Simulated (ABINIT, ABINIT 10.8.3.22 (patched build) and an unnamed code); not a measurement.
# Excitons of AlN (F-43m) on ever denser meshes

How far does the k mesh set the exciton binding of AlN (F-43m)?

Calculated with ABINIT 10.8.3.22 (patched build) and the unnamed code; PBE and many-body steps on it, plane waves.

Most raw output is cut from this account.

**1. The structure**

Symmetry: F-43m, No. 216, cubic system. Conventional cell: a = 4.368 Å, b = 4.368 Å, c = 4.368 Å, α = 90.00°, β = 90.00°, γ = 90.00°. Nearest to Al lie 4 N at 1.89 Å. N has 4 Al at 1.89 Å nearest. Farther neighbours and most contacts between anions are not listed.

The cell and positions are those that the Materials Project relaxed with its own functionals (PBE, PBE+U or r2SCAN), kept fixed. This is not the form that AlN usually takes at ambient conditions.

**2. Empty states on the mesh, 6×6×6 mesh, 26 bands**

This step: ABINIT 10.8.3.22 (patched build); DFT, PBE, plane waves, norm-conserving pseudopotentials.

The sums over transitions need many empty states on a uniform mesh; this step solves for them.

Input file run.abi:

```
acell 3*1.0 Angstrom
rprim 
  -0.000000000000 2.183993559600 2.183993559600
  2.183993559600 -0.000000000000 2.183993559600
  2.183993559600 2.183993559600 -0.000000000000
ntypat 2
znucl 13 7
natom 2
typat 1 2
xred 
  0.000000000000 0.000000000000 0.000000000000
  0.750000000000 0.750000000000 0.750000000000
pp_dirpath "pseudos"
pseudos "Al.upf, N.upf"
ecut 36
ngkpt 6 6 6
nshiftk 1
shiftk 0 0 0
kptopt 1
chksymbreak 0
iscf -2
irdden 1
istwfk *1
nband 26
nbdbuf 4
tolwfr 1e-09
nstep 60
prtvol 0
indata_prefix "in"
outdata_prefix "out"
tmpdata_prefix "tmp"
```

On the command line:

```bash
$ abinit run.abi > log
```

On 1 MPI rank of Arm Neoverse V1, shared host.

Numbers from this step:

| Quantity | Value |
| --- | --- |
| gap | 3.325 eV |
| k of the valence top | 0, 0, 0 |
| k of the conduction bottom | 0.5, 0.5, 0 |
| least direct gap | 4.192 eV |
| k points computed | 16 |
| lowest point of the top converged band, above the valence top | 41.49 eV |

On this mesh the gap is 3.325 eV.

The density comes from a self-consistent run that is not shown.

**3. Screening, 6×6×6 mesh, 22 bands, screening to 119.7 eV**

The RPA dielectric matrix is built and inverted for each q.

This step: RPA screening on PBE, plane waves, norm-conserving pseudopotentials.

run.abi, as its differences from that of step 2:

```diff
@@ -20,10 +20,11 @@
 chksymbreak 0
-iscf -2
-irdden 1
 istwfk *1
-nband 26
-nbdbuf 4
-tolwfr 1e-09
-nstep 60
-prtvol 0
+occopt 1
+irdwfk 1
+optdriver 3
+nband 22
+ecuteps 4.4
+inclvkb 2
+awtr 1
+symchi 1
 indata_prefix "in"
```

On the command line:

```bash
$ abinit run.abi > log
```

Numbers from this step:

- ε∞ with local fields, on this mesh, along the program's q direction: 4.370
- the same without local fields: 4.785
- plasma frequency: 23.01 eV
- plane waves in the screening matrix: 59

Local fields lower ε∞ by 9 %.

**4. Self-energy, 6×6×6 mesh, 22 bands, screening to 119.7 eV**

The self-energy is evaluated for the states that the input lists, and the levels follow from it, in one-shot runs by the linearised quasiparticle equation.

This step: G0W0 on PBE, plane waves, norm-conserving pseudopotentials.

run.abi, as its differences from that of step 3:

```diff
@@ -23,8 +23,17 @@
 irdwfk 1
-optdriver 3
+optdriver 4
 nband 22
+gwcalctyp 0
+ecutsigx 36
+symsigma 1
+nkptgw 2
+kptgw 
+  0.0000000000 0.0000000000 0.0000000000
+  0.5000000000 0.5000000000 0.0000000000
+bdgw 
+  2 8
+  3 6
 ecuteps 4.4
-inclvkb 2
-awtr 1
-symchi 1
+irdscr 1
+ppmodel 1
 indata_prefix "in"
```

On the command line:

```bash
$ abinit run.abi > log
```

This step gave:

```
G0W0 gap on the points computed              : 4.274 eV
starting gap on the mesh                     : 3.325 eV
k of the valence top                         : 0, 0, 0
k of the conduction bottom                   : 0.5, 0.5, 0
least direct G0W0 gap on the computed points : 5.424 eV
```

The gap on the mesh goes from 3.32 eV to 4.27 eV, a correction of +0.95 eV.

The gap opens by 0.949 eV; the next steps shift the empty bands rigidly by 0.949 eV. The least direct G0W0 gap is 5.424 eV, so this shift leaves the direct transitions −0.28 eV off.

**5. Excitons**

Optical absorption needs the electron-hole interaction, solved here in a basis of vertical transitions on the mesh.

This step: Bethe-Salpeter equation on PBE with a scissors shift, plane waves, norm-conserving pseudopotentials.

run.abi, as its differences from that of step 4:

```diff
@@ -23,17 +23,17 @@
 irdwfk 1
-optdriver 4
-nband 22
-gwcalctyp 0
-ecutsigx 36
-symsigma 1
-nkptgw 2
-kptgw 
-  0.0000000000 0.0000000000 0.0000000000
-  0.5000000000 0.5000000000 0.0000000000
-bdgw 
-  2 8
-  3 6
-ecuteps 4.4
+optdriver 99
+bs_calctype 1
+mbpt_sciss 0.949 eV
+bs_loband 2
+nband 6
+bs_exchange_term 1
+bs_coulomb_term 11
+bs_coupling 0
+bs_algorithm 1
+bs_freq_mesh 0 11 0.1 eV
+zcut 0.15 eV
+ecuteps 4
+ecutwfn 18
+inclvkb 2
 irdscr 1
-ppmodel 1
 indata_prefix "in"
```

On the command line:

```bash
$ abinit run.abi > log
```

Numbers from this step:

| Property | Result |
| --- | --- |
| direct gap of the transition levels | 5.141 eV |
| transitions in the window | 1296 |
| first strong exciton (over a fiftieth of the strongest listed) | 4.561 eV |
| lowest state | 4.561 eV |
| binding of the lowest state below the direct gap | 0.5801 eV |
| Coulomb term of one mesh cell | 0.5669 eV |

The binding is 1.0 times the screened Coulomb term of one mesh cell (0.57 eV), so it is not shown settled.

The lowest state lies at 4.561 eV, 0.580 eV under the direct gap.

Lines within 3 meV are set at the lowest of them, and the highest group, which the list may cut short, is left out. Exciton lines, with heights relative to the strongest:

```csv
position (eV),lines merged,"oscillator strength, relative"
4.561,3,30
5.463,1,0.3
5.466,2,13
5.470,1,14
5.483,2,9.0
5.973,3,100
6.093,3,0.0
```

Mean over the three Cartesian directions of q; broadening 0.15 eV; transition window only. Limits: finite bands, cutoff and mesh; exciton not shown settled in the k mesh. Table of ε₂ by photon energy; read off at these points:

```csv
photon energy (eV),BSE,no electron-hole interaction,"Kohn-Sham, no shift"
0.00,0,0,0
0.30,0.0058,0.0035,0.0052
0.60,0.0117,0.0071,0.0106
0.90,0.0180,0.0108,0.0163
1.20,0.0249,0.0147,0.0225
1.50,0.0326,0.019,0.0294
1.80,0.0414,0.0237,0.0374
2.10,0.0518,0.0289,0.0469
2.40,0.0648,0.035,0.0588
2.70,0.0813,0.0421,0.0744
2.90,0.0955,0.0477,0.0881
3.20,0.124,0.0578,0.118
3.50,0.169,0.0709,0.174
3.80,0.252,0.0889,0.331
4.10,0.468,0.116,1.29
4.40,1.61,0.166,0.796
4.70,1.99,0.292,0.632
5.00,1.05,0.984,1.83
5.30,2.36,0.974,1.55
5.60,3.87,0.599,3.00
5.90,9.08,1.43,4.19
6.00,10.9,2.28,4.90
6.20,5.95,1.72,10.4
6.50,11.1,2.38,3.97
6.80,4.13,4.46,2.40
7.10,2.85,9.58,6.71
7.40,8.33,4.86,9.83
7.60,9.61,2.48,8.33
7.70,8.32,2.32,6.88
8.00,4.41,5.54,9.08
8.20,5.13,8.23,6.45
8.40,6.26,10.2,3.08
8.50,5.52,9.22,2.83
8.80,2.34,6.86,3.68
9.10,3.04,7.76,3.21
9.40,2.61,2.89,7.96
9.70,7.54,3.97,3.96
10.00,3.62,2.80,2.99
10.30,2.86,7.96,2.26
10.60,2.35,4.02,3.47
10.90,3.79,3.09,5.39
```

**6. Triplet (no exchange term)**

run.abi, as its differences from that of step 5:

```diff
@@ -28,3 +28,3 @@
 nband 6
-bs_exchange_term 1
+bs_exchange_term 0
 bs_coulomb_term 11
@@ -32,3 +32,3 @@
 bs_algorithm 1
-bs_freq_mesh 0 11 0.1 eV
+bs_freq_mesh 0 9 0.05 eV
 zcut 0.15 eV
```

On the command line:

```bash
$ abinit run.abi > log
```

The lowest triplet lies at 4.539 eV; without spin-orbit coupling triplets are dark, so no spectrum is read.

**7. Beyond Tamm-Dancoff**

run.abi, as its differences from that of step 6:

```diff
@@ -26,7 +26,7 @@
 mbpt_sciss 0.949 eV
-bs_loband 2
+bs_loband 3
 nband 6
-bs_exchange_term 0
+bs_exchange_term 1
 bs_coulomb_term 11
-bs_coupling 0
+bs_coupling 1
 bs_algorithm 1
```

On the command line:

```bash
$ abinit run.abi > log
```

Numbers from this step:

```
direct gap of the transition levels              : 5.141 eV
transitions in the window                        : 864
lowest state                                     : 4.56 eV
binding of the lowest state below the direct gap : 0.5812 eV
Coulomb term of one mesh cell                    : 0.5669 eV
```

The binding is 1.0 times the screened Coulomb term of one mesh cell (0.57 eV), so it is not shown settled.

The lowest state lies at 4.560 eV, 0.581 eV under the direct gap.

**8. RPA with local fields (no direct term)**

run.abi, as its differences from that of step 7:

```diff
@@ -26,9 +26,9 @@
 mbpt_sciss 0.949 eV
-bs_loband 3
+bs_loband 2
 nband 6
 bs_exchange_term 1
-bs_coulomb_term 11
-bs_coupling 1
-bs_algorithm 1
-bs_freq_mesh 0 9 0.05 eV
+bs_coulomb_term 0
+bs_coupling 0
+bs_algorithm 2
+bs_freq_mesh 0 11 0.1 eV
 zcut 0.15 eV
@@ -38,2 +38,4 @@
 irdscr 1
+bs_haydock_niter 300
+bs_haydock_tol -0.02 0
 indata_prefix "in"
```

On the command line:

```bash
$ abinit run.abi > log
```

Hardware: 1 MPI rank.

This step gave:

```
direct gap of the transition levels : 5.141 eV
transitions in the window           : 1296
```

**9. Dielectric constant by perturbation theory**

This step: unnamed code; DFT, PBE, linear response to an electric field, plane waves, PAW.

The response to a uniform field gives ε∞, a yardstick for the screening that GW builds on its mesh.

Input file input.yaml:

```yaml
crystal:
  lattice:
    - [0.0, 2.1839935596, 2.1839935596]
    - [2.1839935596, 0.0, 2.1839935596]
    - [2.1839935596, 2.1839935596, 0.0]
  atoms:
    - { symbol: Al, position: [0.0, 0.0, 0.0] }
    - { symbol: "N", position: [0.75, 0.75, 0.75] }
kpoints:
  mp_grid: { grid: [8, 8, 8] }
hamiltonian:
  xc: pbe
scf:
  occupations: { method: fixed }
dielectric: {}
```

On the command line:

```bash
$ dft run input.yaml --threads 1 --pin off --max-ram 1382MiB --backend cpu --events-out ev --progress --plain --runs-dir out
```

The job ended after 15 s (1 thread; peak memory 0.34 GiB).

The field response gives a mean ε∞ of 4.58, which the model screening below takes as its input.

**10. Model screening**

This step: ABINIT 10.8.3.22 (patched build); Bethe-Salpeter equation on PBE with a scissors shift, plane waves, norm-conserving pseudopotentials.

run.abi, as its differences from that of step 8:

```diff
@@ -29,3 +29,3 @@
 bs_exchange_term 1
-bs_coulomb_term 0
+bs_coulomb_term 21
 bs_coupling 0
@@ -37,3 +37,4 @@
 inclvkb 2
-irdscr 1
+mdf_epsinf 4.58
+irdden 1
 bs_haydock_niter 300
```

On the command line:

```bash
$ abinit run.abi > log
```

Numbers from this step:

```yaml
direct_gap_of_the_transition_levels: 5.141 eV
transitions_in_the_window: 1296
coulomb_term_of_one_mesh_cell: 0.5410 eV
```

Mean over the three Cartesian directions of q; broadening 0.15 eV; transition window only. Limits: finite bands, cutoff and mesh; exciton not shown settled in the k mesh. ε₂ against photon energy; read off at these points:

```csv
photon energy (eV),BSE,no electron-hole interaction,"Kohn-Sham, no shift"
0.00,0,0,0
0.30,0.0056,0.0035,0.0052
0.60,0.0114,0.0071,0.0106
0.90,0.0175,0.0108,0.0163
1.20,0.0241,0.0147,0.0225
1.50,0.0315,0.019,0.0294
1.80,0.0400,0.0237,0.0374
2.10,0.0500,0.0289,0.0469
2.40,0.0624,0.035,0.0588
2.70,0.0781,0.0421,0.0744
2.90,0.0915,0.0477,0.0881
3.20,0.118,0.0578,0.118
3.50,0.16,0.0709,0.174
3.80,0.236,0.0889,0.331
4.10,0.424,0.116,1.29
4.40,1.35,0.166,0.796
4.70,2.20,0.292,0.632
5.00,0.994,0.984,1.83
5.30,1.97,0.974,1.55
5.60,3.91,0.599,3.00
5.90,7.40,1.43,4.19
6.00,10.8,2.28,4.90
6.20,6.10,1.72,10.4
6.50,11.5,2.38,3.97
6.80,4.54,4.46,2.40
7.10,2.71,9.58,6.71
7.40,7.65,4.86,9.83
7.60,9.72,2.48,8.33
7.70,8.90,2.32,6.88
8.00,4.62,5.54,9.08
8.20,4.97,8.23,6.45
8.40,6.19,10.2,3.08
8.50,5.85,9.22,2.83
8.80,2.41,6.86,3.68
9.10,2.95,7.76,3.21
9.40,2.45,2.89,7.96
9.70,7.41,3.97,3.96
10.00,3.85,2.80,2.99
10.30,2.83,7.96,2.26
10.60,2.21,4.02,3.47
10.90,3.54,3.09,5.39
```

**11. Empty states on the mesh, 8×8×8 mesh, 18 bands**

This step: DFT, PBE, plane waves, norm-conserving pseudopotentials.

Input file run.abi:

```
acell 3*1.0 Angstrom
rprim 
  -0.000000000000 2.183993559600 2.183993559600
  2.183993559600 -0.000000000000 2.183993559600
  2.183993559600 2.183993559600 -0.000000000000
ntypat 2
znucl 13 7
natom 2
typat 1 2
xred 
  0.000000000000 0.000000000000 0.000000000000
  0.750000000000 0.750000000000 0.750000000000
pp_dirpath "pseudos"
pseudos "Al.upf, N.upf"
ecut 36
ngkpt 8 8 8
nshiftk 1
shiftk 0.11 0.21 0.31
kptopt 3
chksymbreak 0
iscf -2
irdden 1
istwfk *1
nband 18
nbdbuf 4
tolwfr 1e-09
nstep 60
prtvol 0
indata_prefix "in"
outdata_prefix "out"
tmpdata_prefix "tmp"
```

On the command line:

```bash
$ abinit run.abi > log
```

Hardware: 1 MPI rank.

This step gave:

```yaml
gap: 3.386 eV
k_of_the_valence_top: 0.0138, 0.0263, 0.0388
k_of_the_conduction_bottom: 0.0138, -0.4737, -0.4612
least_direct_gap: 4.285 eV
k_points_computed: 512
lowest_point_of_the_top_converged_band_above_the_valence_top: 21.34 eV
```

On this mesh the gap is 3.386 eV.

**12. Denser, shifted k mesh (8×8×8)**

This step: Bethe-Salpeter equation on PBE with a scissors shift, plane waves, norm-conserving pseudopotentials.

run.abi, as its differences from that of step 11:

```diff
@@ -20,10 +20,23 @@
 chksymbreak 0
-iscf -2
+istwfk *1
+occopt 1
+irdwfk 1
+optdriver 99
+bs_calctype 1
+mbpt_sciss 0.949 eV
+bs_loband 2
+nband 6
+bs_exchange_term 1
+bs_coulomb_term 21
+bs_coupling 0
+bs_algorithm 2
+bs_freq_mesh 0 11 0.1 eV
+zcut 0.15 eV
+ecuteps 3
+ecutwfn 18
+inclvkb 2
+mdf_epsinf 4.58
 irdden 1
-istwfk *1
-nband 18
-nbdbuf 4
-tolwfr 1e-09
-nstep 60
-prtvol 0
+bs_haydock_niter 300
+bs_haydock_tol -0.02 0
 indata_prefix "in"
```

On the command line:

```bash
$ abinit run.abi > log
```

Numbers from this step:

```yaml
direct_gap_of_the_transition_levels: 5.235 eV
transitions_in_the_window: 3072
coulomb_term_of_one_mesh_cell: 0.4058 eV
```

The ε₂ has structure finer than the step of the table below, so its rows give means over 0.5 eV, whole bins alone (the curve runs from 0 to 10.9 eV). Peaks (eV: height): BSE 5.70: 8.65, 6.90: 8.29; no electron-hole interaction 8.70: 7.63, 10.30: 4.47; Kohn-Sham, no shift 7.80: 7.67.

Mean over the three Cartesian directions of q; broadening 0.15 eV; transition window only. Limits: finite bands, cutoff and mesh; exciton not shown settled in the k mesh. ε₂ against photon energy; means over each step:

```csv
photon energy (eV),BSE,no electron-hole interaction,"Kohn-Sham, no shift"
0.5,0.0102,0.00549,0.00808
1.0,0.0212,0.0112,0.0167
1.5,0.0340,0.0176,0.0267
2.0,0.0500,0.0250,0.0390
2.5,0.0718,0.0340,0.0555
3.0,0.104,0.0457,0.0803
3.5,0.160,0.0621,0.127
4.0,0.284,0.0877,0.335
4.5,0.926,0.139,0.659
5.0,2.29,0.391,1.58
5.5,6.34,0.677,2.96
6.0,8.10,1.74,3.88
6.5,7.33,3.11,5.06
7.0,7.63,3.88,7.34
7.5,5.65,5.39,7.02
8.0,5.71,7.36,7.03
8.5,4.25,7.07,4.65
9.0,2.91,6.86,3.74
9.5,2.57,4.43,4.18
10.0,3.29,3.81,4.36
10.5,3.66,4.17,4.73
```

**13. Empty states on the mesh, 10×10×10 mesh, 18 bands**

This step: DFT, PBE, plane waves, norm-conserving pseudopotentials.

Input file run.abi:

```
acell 3*1.0 Angstrom
rprim 
  -0.000000000000 2.183993559600 2.183993559600
  2.183993559600 -0.000000000000 2.183993559600
  2.183993559600 2.183993559600 -0.000000000000
ntypat 2
znucl 13 7
natom 2
typat 1 2
xred 
  0.000000000000 0.000000000000 0.000000000000
  0.750000000000 0.750000000000 0.750000000000
pp_dirpath "pseudos"
pseudos "Al.upf, N.upf"
ecut 36
ngkpt 10 10 10
nshiftk 1
shiftk 0.11 0.21 0.31
kptopt 3
chksymbreak 0
iscf -2
irdden 1
istwfk *1
nband 18
nbdbuf 4
tolwfr 1e-09
nstep 60
prtvol 0
indata_prefix "in"
outdata_prefix "out"
tmpdata_prefix "tmp"
```

On the command line:

```bash
$ abinit run.abi > log
```

Numbers from this step:

* gap: 3.364 eV
* k of the valence top: 0.011, 0.021, 0.031
* k of the conduction bottom: 0.011, -0.479, -0.469
* least direct gap: 4.252 eV
* k points computed: 1000
* lowest point of the top converged band, above the valence top: 21.27 eV

On this mesh the gap is 3.364 eV.

(Part 1 of 2 ends here.)

[Paths, hosts, dates, memory and timing lines, banners, echoed tables and standing remarks are left out of the program output.]

[Logs are printed without paths, hosts, clocks, repeated set-up lines and the standing remarks that a program may print on its own settings, such as how far it seeks lower states.]

[Runs of the session that timed out or met a known fault of the program may be left out.]

[Hosts, paths, dates, database ids (printed as entryN), source tags and the programs' standing remarks are cut or masked in the printed files.]

[G0W0 gaps are taken among the corrected bands and points alone; a level outside them can change the order at an edge.]

[Where the unnamed code stands beside ABINIT at settings called matched, ABINIT's density can come from a denser mesh and the files from another edition; pairs whose starting gaps differed by over 0.03 eV were left out, so agreement reads better than it is.]
